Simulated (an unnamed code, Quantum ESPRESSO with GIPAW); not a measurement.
# Solid-state NMR of Sr2B5H3O11 by GIPAW

Aim: the magnetic shielding tensor of every site in Sr2B5H3O11 and the field gradients at its nuclei.

Method: DFT, PBE, plane-wave PAW (pslibrary 1.0.0 recipes), scalar-relativistic, GIPAW; a patched development version of the program, in Quantum ESPRESSO with GIPAW 8.0dev (patched build).

## Step 1: The starting structure

Symmetry: C2, No. 5, monoclinic system. Conventional cell: a = 10.234 Å, b = 8.024 Å, c = 6.390 Å, α = 90.00°, β = 127.88°, γ = 90.00°. Sr has 9 O at 2.57 to 2.87 Å and 1 B at 2.91 Å nearest. Nearest to O lie 2 B at 1.38 to 1.51 Å and 1 H at 2.16 Å and 1 Sr at 2.57 Å. O has 2 B at 1.46 to 1.47 Å and 2 Sr at 2.66 Å nearest. O has 2 H at 0.98 to 1.22 Å and 2 Sr at 2.57 to 2.60 Å nearest. Nearest to O lie 2 B at 1.45 Å and 2 Sr at 2.69 Å. Nearest to O lie 2 B at 1.38 to 1.48 Å and 1 Sr at 2.60 Å. Farther neighbours and most contacts between anions are not listed.

The cell is an entry of the Crystallography Open Database; it need not be the form that is stable at ambient conditions.

This structure had its atoms relaxed beforehand (DFT, PBE, plane-wave PAW (pslibrary 1.0.0 recipes), Quantum ESPRESSO with GIPAW), starting from the database entry, since shieldings follow bond lengths closely.

## Step 2: The SCF step

GIPAW is a response on top of the ground state, so the wavefunctions come first. Their errors pass straight into the induced current, hence the tight threshold. No empty states are asked for: the response is solved without them. The mesh has a spacing of 0.42 Å⁻¹ at most. The PAW files were made with ld1.x from the pslibrary 1.0.0 recipes, with GIPAW reconstruction switched on.

Input file scf.in:

```
&control
  calculation = 'scf'
  prefix = 'x'
  outdir = './tmp/'
  pseudo_dir = './'
/
&system
  ibrav = 0
  nat = 21
  ntyp = 4
  ecutwfc = 55
  ecutrho = 330
  nbnd = 52
/
&electrons
  conv_thr = 1.0d-10
  mixing_beta = 0.7
  electron_maxstep = 100
/
ATOMIC_SPECIES
  Sr 87.620 Sr.pbe-spn-kjpaw_psl.1.0.0-gipaw.UPF
  O 15.999 O.pbe-n-kjpaw_psl.1.0.0-gipaw.UPF
  B 10.810 B.pbe-n-kjpaw_psl.1.0.0-gipaw.UPF
  H 1.008 H.pbe-kjpaw_psl.1.0.0-gipaw.UPF
CELL_PARAMETERS angstrom
  5.11710000 -4.01200000 0.00000000
  5.11710000 4.01200000 0.00000000
  -3.92357536 0.00000000 5.04332236
ATOMIC_POSITIONS crystal
  Sr 0.76695501 0.82755102 0.08632283
  Sr 0.17244898 0.23304500 0.91367717
  O 0.61632531 0.67149739 0.58364803
  O 0.32850261 0.38367469 0.41635197
  O 0.62087031 0.27024479 0.26169773
  O 0.72975521 0.37912969 0.73830227
  O 0.17677254 0.68803926 0.10441785
  O 0.31196074 0.82322746 0.89558215
  O 0.83089164 0.16910836 0.00000000
  O 0.83292251 0.57282636 0.32722691
  O 0.42717364 0.16707749 0.67277309
  O 0.75015956 0.96337999 0.54755500
  O 0.03662001 0.24984044 0.45244500
  B 0.73357564 0.73429293 0.49263302
  B 0.26570707 0.26642436 0.50736698
  B 0.58257914 0.41742086 0.50000000
  B 0.82500282 0.32122900 0.25478481
  B 0.67877100 0.17499718 0.74521519
  H 0.29535366 0.73799880 0.28815679
  H 0.26200120 0.70464633 0.71184321
  H 0.24331139 0.75668861 -0.00000000
K_POINTS automatic
  3 3 3 0 0 0
```

Command:

```
$ mpirun -np 4 pw.x -nk 4 -in scf.in > scf.out
```

What it wrote:

```text
using ibrav=0 with symmetry is DISCOURAGED, use correct ibrav instead

     bravais-lattice index     =            0
     lattice parameter (alat)  =      12.2877  a.u.
     unit-cell volume          =    1397.4239 (a.u.)^3
     number of atoms/cell      =           21
     number of atomic types    =            4
     number of electrons       =       104.00
     number of Kohn-Sham states=           52
     kinetic-energy cutoff     =      55.0000  Ry
     charge density cutoff     =     330.0000  Ry
     scf convergence threshold =      1.0E-10
     mixing beta               =       0.7000
     number of iterations used =            8  plain     mixing
     Exchange-correlation= SLA-PW-PBX-PBC
                           (   1   4   3   4   0   0   0)
[...]
Sr               10.00    87.62000     Sr( 1.00)
     O                 6.00    15.99900     O ( 1.00)
     B                 3.00    10.81000     B ( 1.00)
     H                 1.00     1.00800     H ( 1.00)

      2 Sym. Ops. (no inversion) found
[...]
number of k points=    10
[...]
Dense  grid:   141459 G-vectors     FFT dimensions: (  72,  72,  72)

     Smooth grid:    76959 G-vectors     FFT dimensions: (  60,  60,  60)

     Check: negative core charge=   -0.000004

     Initial potential from superposition of free atoms

     starting charge     103.9834, renormalised to     104.0000
     Starting wfcs are   83 randomized atomic wfcs

     Self-consistent Calculation

     iteration #  1     ecut=    55.00 Ry     beta= 0.70
     Davidson diagonalization with overlap
     ethr =  1.00E-02,  avg # of iterations =  2.0

     total energy              =   -1039.28373080 Ry
     estimated scf accuracy    <       3.88555739 Ry

     iteration #  2     ecut=    55.00 Ry     beta= 0.70
     Davidson diagonalization with overlap
     ethr =  3.74E-03,  avg # of iterations =  5.0

     total energy              =   -1041.18381665 Ry
     estimated scf accuracy    <       1.90316120 Ry

     iteration #  3     ecut=    55.00 Ry     beta= 0.70
     Davidson diagonalization with overlap
     ethr =  1.83E-03,  avg # of iterations =  3.6

     total energy              =   -1041.29714217 Ry
     estimated scf accuracy    <       0.36164104 Ry

[...]
negative rho (up, down):  2.713E-06 0.000E+00

[...]
negative rho (up, down):  3.088E-05 0.000E+00

[...]
negative rho (up, down):  4.661E-05 0.000E+00

[...]
total energy              =   -1041.61812294 Ry
[...]
iteration # 31     ecut=    55.00 Ry     beta= 0.70
     Davidson diagonalization with overlap
     ethr =  7.38E-13,  avg # of iterations =  4.2

     negative rho (up, down):  3.465E-05 0.000E+00

     total energy              =   -1041.61812294 Ry
     estimated scf accuracy    <          2.6E-10 Ry

     iteration # 32     ecut=    55.00 Ry     beta= 0.70
     Davidson diagonalization with overlap
     ethr =  2.47E-13,  avg # of iterations =  6.5

     negative rho (up, down):  3.466E-05 0.000E+00

     End of self-consistent calculation
     [one-electron energies left out]

!    total energy              =   -1041.61812294 Ry
     total all-electron energy =    -14627.849074 Ry
     estimated scf accuracy    <          5.8E-11 Ry

     The total energy is the sum of the following terms:
     one-electron contribution =    -189.44456167 Ry
     hartree contribution      =     155.11300165 Ry
     xc contribution           =    -137.12649170 Ry
     ewald contribution        =    -355.44776777 Ry
     one-center paw contrib.   =    -514.71230345 Ry

     convergence has been achieved in  32 iterations
[...]
JOB DONE.
```

The job ended after 2.7 min (4 MPI ranks of Arm Neoverse V2, shared host; peak memory 1.3 GiB; 11 min of CPU time).

It converged in 32 cycles to an estimated accuracy of 6e-11 Ry, on 10 irreducible k-points.

## Step 3: Shieldings

A uniform field breaks periodicity, so gipaw.x applies it as a wave of small q and takes the limit. It solves for the first-order states, builds the induced current and gets the field at each nucleus by Biot–Savart; the PAW spheres add what the smooth waves miss near the nuclei. pawproj makes the reconstruction use the PAW data sets' own projectors.

Input file nmr.in:

```
&inputgipaw
  job = 'nmr'
  prefix = 'x'
  tmp_dir = './tmp/'
  restart_mode = 'from_scratch'
  verbosity = 'low'
  q_gipaw = 0.01
  spline_ps = .true.
  conv_threshold = 1.0d-11
  use_nmr_macroscopic_shape = .false.
  pawproj(1) = .true.
  pawproj(2) = .true.
  pawproj(3) = .true.
  pawproj(4) = .true.
/
```

Command:

```
$ mpirun -np 4 gipaw.x -in nmr.in > nmr.out
```

What it wrote:

```text
[banner, memory and clock lines left out]
[a note of our patched build left out]

     Parallelizing q-star over 1 images

     IMPORTANT: XC functional enforced from input :
     Exchange-correlation= PBE
                           (   1   4   3   4   0   0   0)
     Any further DFT definition will be discarded
     Please, verify this is what you really want

     Check: negative core charge=   -0.000004

     negative rho (up, down):  3.466E-05 0.000E+00
[...]
projs nearly linearly dependent: l=0  n1,n2= 1, 2  s=  0.99266918
[...]
projs nearly linearly dependent: l=0  n1,n2= 1, 2  s=  0.99968852
[...]
alpha_pv=     63.2883 eV

     spline_ps is .false., expect some extrapolation errors

     q-space interpolation up to    66.00 Rydberg

     GIPAW job: nmr
     NMR macroscopic correction: no
[...]
Computing the magnetic susceptibility     isolve=0    ethr=  0.1000E-10
     Starting from scratch
     k-point #    1 of    10      pool #  1    cpu time:       1.3
[...]
End of magnetic susceptibility calculation

     f-sum rule (1st term):
          -101.4800          0.0000          0.0075
             0.0000       -101.4498         -0.0000
             0.0083          0.0000       -101.5107

     f-sum rule (2nd term):
            -1.9503          0.0000         -0.0075
             0.0000         -1.9806         -0.0000
            -0.0083         -0.0000         -1.9194

     f-sum rule (should be  -103.4240):
          -103.4303          0.0000         -0.0000
             0.0000       -103.4304         -0.0000
            -0.0000          0.0000       -103.4301

[... susceptibilities left out ...]
     Contributions to the NMR chemical shifts: -------------------------------

     Macroscopic shape contribution in ppm:                    0.00
             0.0000          0.0000          0.0000
             0.0000          0.0000          0.0000
             0.0000          0.0000          0.0000

     Core contribution in ppm:

     Atom  1  Sr  pos: (  1.202723  0.037388  0.066953)  core sigma:        3441.03
     Atom  2  Sr  pos: ( -0.232212  0.037388  0.708660)  core sigma:        3441.03
     Atom  3  O   pos: (  0.661286  0.034041  0.452685)  core sigma:         271.07
     Atom  4  O   pos: (  0.309225  0.034041  0.322928)  core sigma:         271.07
     Atom  5  O   pos: (  0.543361 -0.216338  0.202976)  core sigma:         271.07
     Atom  6  O   pos: (  0.427150 -0.216338  0.572637)  core sigma:         271.07
     Atom  7  O   pos: (  0.617565  0.315454  0.080988)  core sigma:         271.07
     Atom  8  O   pos: (  0.352946  0.315454  0.694625)  core sigma:         271.07
     Atom  9  O   pos: (  0.786959 -0.408324  0.000000)  core sigma:         271.07
     Atom 10  O   pos: (  0.908816 -0.160481  0.253801)  core sigma:         271.07
     Atom 11  O   pos: (  0.061695 -0.160481  0.521811)  core sigma:         271.07
     Atom 12  O   pos: (  1.018087  0.131558  0.424691)  core sigma:         271.07
     Atom 13  O   pos: ( -0.047576  0.131558  0.350922)  core sigma:         271.07
     Atom 14  B   pos: (  0.857894  0.000443  0.382092)  core sigma:         165.26
     Atom 15  B   pos: (  0.112617  0.000443  0.393520)  core sigma:         165.26
     Atom 16  B   pos: (  0.485255 -0.101904  0.387806)  core sigma:         165.26
     Atom 17  B   pos: (  0.748298 -0.310831  0.197614)  core sigma:         165.26
     Atom 18  B   pos: (  0.222213 -0.310831  0.577998)  core sigma:         165.26
     Atom 19  H   pos: (  0.639330  0.273114  0.223498)  core sigma:           0.00
     Atom 20  H   pos: (  0.331181  0.273114  0.552115)  core sigma:           0.00
     Atom 21  H   pos: (  0.786959  0.316757  0.000000)  core sigma:           0.00

     Bare contribution in ppm:

     Atom  1  Sr  pos: (  1.202723  0.037388  0.066953)  bare sigma:         106.44
[...]
Atom  2  Sr  pos: ( -0.232212  0.037388  0.708660)  bare sigma:         106.44
[...]
Atom  3  O   pos: (  0.661286  0.034041  0.452685)  bare sigma:          38.28
[...]
Atom  4  O   pos: (  0.309225  0.034041  0.322928)  bare sigma:          38.28
[...]
Atom  5  O   pos: (  0.543361 -0.216338  0.202976)  bare sigma:          47.11
[...]
Atom  6  O   pos: (  0.427150 -0.216338  0.572637)  bare sigma:          47.11
[...]
Atom  7  O   pos: (  0.617565  0.315454  0.080988)  bare sigma:          51.14
[...]
Atom  8  O   pos: (  0.352946  0.315454  0.694625)  bare sigma:          51.14
[...]
Atom  9  O   pos: (  0.786959 -0.408324  0.000000)  bare sigma:          45.91
[...]
Atom 10  O   pos: (  0.908816 -0.160481  0.253801)  bare sigma:          38.34
[...]
Atom 11  O   pos: (  0.061695 -0.160481  0.521811)  bare sigma:          38.34
[...]
Atom 12  O   pos: (  1.018087  0.131558  0.424691)  bare sigma:          36.67
[...]
Atom 13  O   pos: ( -0.047576  0.131558  0.350922)  bare sigma:          36.67
[...]
Atom 10  O   pos: (  0.908816 -0.160481  0.253801)  para_lq sigma:        -203.63
[...]
Atom 11  O   pos: (  0.061695 -0.160481  0.521811)  para_lq sigma:        -203.63
[...]
Atom 12  O   pos: (  1.018087  0.131558  0.424691)  para_lq sigma:        -203.42
[...]
Atom 13  O   pos: ( -0.047576  0.131558  0.350922)  para_lq sigma:        -203.42
[...]
Atom 14  B   pos: (  0.857894  0.000443  0.382092)  para_lq sigma:          -4.56
[...]
Atom 15  B   pos: (  0.112617  0.000443  0.393520)  para_lq sigma:          -4.56
[...]
Atom 16  B   pos: (  0.485255 -0.101904  0.387806)  para_lq sigma:          -3.57
[...]
Atom 17  B   pos: (  0.748298 -0.310831  0.197614)  para_lq sigma:          -3.56
[...]
Atom 18  B   pos: (  0.222213 -0.310831  0.577998)  para_lq sigma:          -3.56
[...]
Atom 19  H   pos: (  0.639330  0.273114  0.223498)  para_lq sigma:           0.00
[...]
Atom 20  H   pos: (  0.331181  0.273114  0.552115)  para_lq sigma:           0.00
[...]
Atom 21  H   pos: (  0.786959  0.316757  0.000000)  para_lq sigma:           0.00
[...]
Total NMR chemical shifts in ppm: ---------------------------------------
     (adopting the Simpson convention for anisotropy and asymmetry)-----------

     Atom  1  Sr  pos: (  1.202723  0.037388  0.066953)  Total sigma:        2945.34
          2945.1462        -62.6707          8.0441
           -43.7831       2972.8712        -23.4688
            -5.6034        -24.7225       2917.9929

     Sr      1    anisotropy:    109.00    eta:    0.3969
[...]
Atom  2  Sr  pos: ( -0.232212  0.037388  0.708660)  Total sigma:        2945.34
[... its tensor is left out ...]
     Atom  3  O   pos: (  0.661286  0.034041  0.452685)  Total sigma:         145.93
           117.6476        -32.2873          0.0972
           -39.1835        132.8550        -64.7302
             6.6799        -72.9823        187.2793

     O       3    anisotropy:    139.05    eta:    0.6562
[...]
Atom  4  O   pos: (  0.309225  0.034041  0.322928)  Total sigma:         145.93
[... its tensor is left out ...]
     Atom  5  O   pos: (  0.543361 -0.216338  0.202976)  Total sigma:         175.91
           167.0381         14.1678         20.6881
             9.8479        190.7838        -20.2362
            13.5167        -23.6922        169.8981

     O       5    anisotropy:    -53.96    eta:    0.6008
[...]
Atom  6  O   pos: (  0.427150 -0.216338  0.572637)  Total sigma:         175.91
[... its tensor is left out ...]
     Atom  7  O   pos: (  0.617565  0.315454  0.080988)  Total sigma:         186.50
           222.3469         -1.1820        -25.4599
             0.3828        191.7910          9.7589
           -23.5247         10.8206        145.3551

     O       7    anisotropy:    -75.00    eta:    0.7306
[...]
Atom  8  O   pos: (  0.352946  0.315454  0.694625)  Total sigma:         186.50
[... its tensor is left out ...]
     Atom  9  O   pos: (  0.786959 -0.408324  0.000000)  Total sigma:         171.21
           173.4215          0.0000        -14.0010
             0.0000        174.9421         -0.0000
             4.4061         -0.0000        165.2764

     O       9    anisotropy:    -12.24    eta:    0.0858
[...]
Atom 10  O   pos: (  0.908816 -0.160481  0.253801)  Total sigma:         145.88
            89.0332        -28.8657         18.5741
           -27.0796        155.8214        -59.5427
            13.7508        -45.7347        192.7772

     O      10    anisotropy:    135.21    eta:    0.4891
[...]
Atom 11  O   pos: (  0.061695 -0.160481  0.521811)  Total sigma:         145.88
[... its tensor is left out ...]
     Atom 12  O   pos: (  1.018087  0.131558  0.424691)  Total sigma:         139.91
           105.3409          7.0859         33.5898
            12.0905        148.0617        -35.3890
            29.1643        -43.7860        166.3394

     O      12    anisotropy:     92.77    eta:    0.8884
[...]
Atom 13  O   pos: ( -0.047576  0.131558  0.350922)  Total sigma:         139.91
[... its tensor is left out ...]
     Atom 14  B   pos: (  0.857894  0.000443  0.382092)  Total sigma:          67.36
            67.6092         -1.5503         -0.8311
             1.5494         66.0746         -2.9035
             2.9213         -2.4564         68.4093

     B      14    anisotropy:     -4.72    eta:    0.9555
[...]
Atom 15  B   pos: (  0.112617  0.000443  0.393520)  Total sigma:          67.36
[... its tensor is left out ...]
     Atom 16  B   pos: (  0.485255 -0.101904  0.387806)  Total sigma:          83.02
            78.1894         -0.0000         -4.4699
            -0.0000         84.7690         -0.0000
            -2.7311          0.0000         86.0922

     B      16    anisotropy:     -9.33    eta:    0.4368
[...]
Atom 17  B   pos: (  0.748298 -0.310831  0.197614)  Total sigma:          84.74
            85.7806         -3.1983         -0.3085
            -0.5186         82.2672          1.2449
            -2.2841          5.7056         86.1789

     B      17    anisotropy:     -7.02    eta:    0.9943
[...]
Atom 18  B   pos: (  0.222213 -0.310831  0.577998)  Total sigma:          84.74
[... its tensor is left out ...]
     Atom 19  H   pos: (  0.639330  0.273114  0.223498)  Total sigma:          18.89
            13.9607         -0.0956          2.2392
             0.2687         16.4961         -5.6084
             2.2245         -5.8344         26.2091

     H      19    anisotropy:     15.35    eta:    0.1974
[...]
Atom 20  H   pos: (  0.331181  0.273114  0.552115)  Total sigma:          18.89
[... its tensor is left out ...]
     Atom 21  H   pos: (  0.786959  0.316757  0.000000)  Total sigma:           3.62
            24.7371         -0.0000        -19.6632
             0.0000        -12.3467          0.0000
           -16.6725          0.0000         -1.5202

     H      21    anisotropy:     45.60    eta:    0.0507
[...]
```

It took 16 min on 4 MPI ranks; peak memory 0.7 GiB; 65 min of CPU time.

The f-sum rule is met to 0.0064 of 103.4 (0.006 %). Converged shieldings require that this miss be small, but a small miss does not prove them.

From the symmetric part of each tensor, with principal values σ11 ≤ σ22 ≤ σ33: σ_iso is their mean, the span is σ33 − σ11 and the skew 3(σ_iso − σ22)/span. (gipaw.x prints an anisotropy in another convention.)

| site | atom no. | atoms in cell | σ_iso (ppm) | span (ppm) | skew |
| --- | --- | --- | --- | --- | --- |
| Sr | 1 | 2 | 2945 | 123 | 0.53 |
| O(1) | 3 | 2 | 145.9 | 169.5 | 0.28 |
| O(2) | 5 | 2 | 175.9 | 64.8 | -0.33 |
| O(3) | 7 | 2 | 186.5 | 93.3 | -0.22 |
| O(4) | 9 | 1 | 171.2 | 12.6 | -0.89 |
| O(5) | 10 | 2 | 145.9 | 157.2 | 0.44 |
| O(6) | 12 | 2 | 139.9 | 120.2 | 0.09 |
| B(1) | 14 | 2 | 67.4 | 6.2 | -0.03 |
| B(2) | 16 | 1 | 83.0 | 10.7 | -0.49 |
| B(3) | 17 | 2 | 84.7 | 9.3 | 0.00 |
| H(1) | 19 | 2 | 18.89 | 16.36 | 0.75 |
| H(2) | 21 | 1 | 3.62 | 46.37 | 0.93 |

The macroscopic shape term is switched off. For a spherical sample the valence susceptibility of this run would add about 9 ppm to every site, a rough estimate, since the susceptibility converges slowly and lacks part of the PAW terms. Differences within the crystal don't depend on it, but shieldings of different compounds can't be compared to better than a few ppm without it.

In this run the largest span is that of O(1) (site symmetry 1), with principal values 69.2, 130.0 and 238.6 ppm. On H(1) the most shielded direction lies 8° off its short bond to O.

[end of part 1 of 2]

[Banner, clock, file and message-heading lines were taken out of the pw.x and gipaw.x logs.]

[Logs are printed without paths, hosts, clocks, repeated set-up lines and the standing remarks that a program may print on its own settings, such as how far it seeks lower states.]

[Hosts, paths, dates, database ids (printed as entryN), source tags and the programs' standing remarks are cut or masked in the printed files.]

[Where no reference line passes its bar on scatter, no shift is given, so a measured shift of this compound may stand uncompared.]
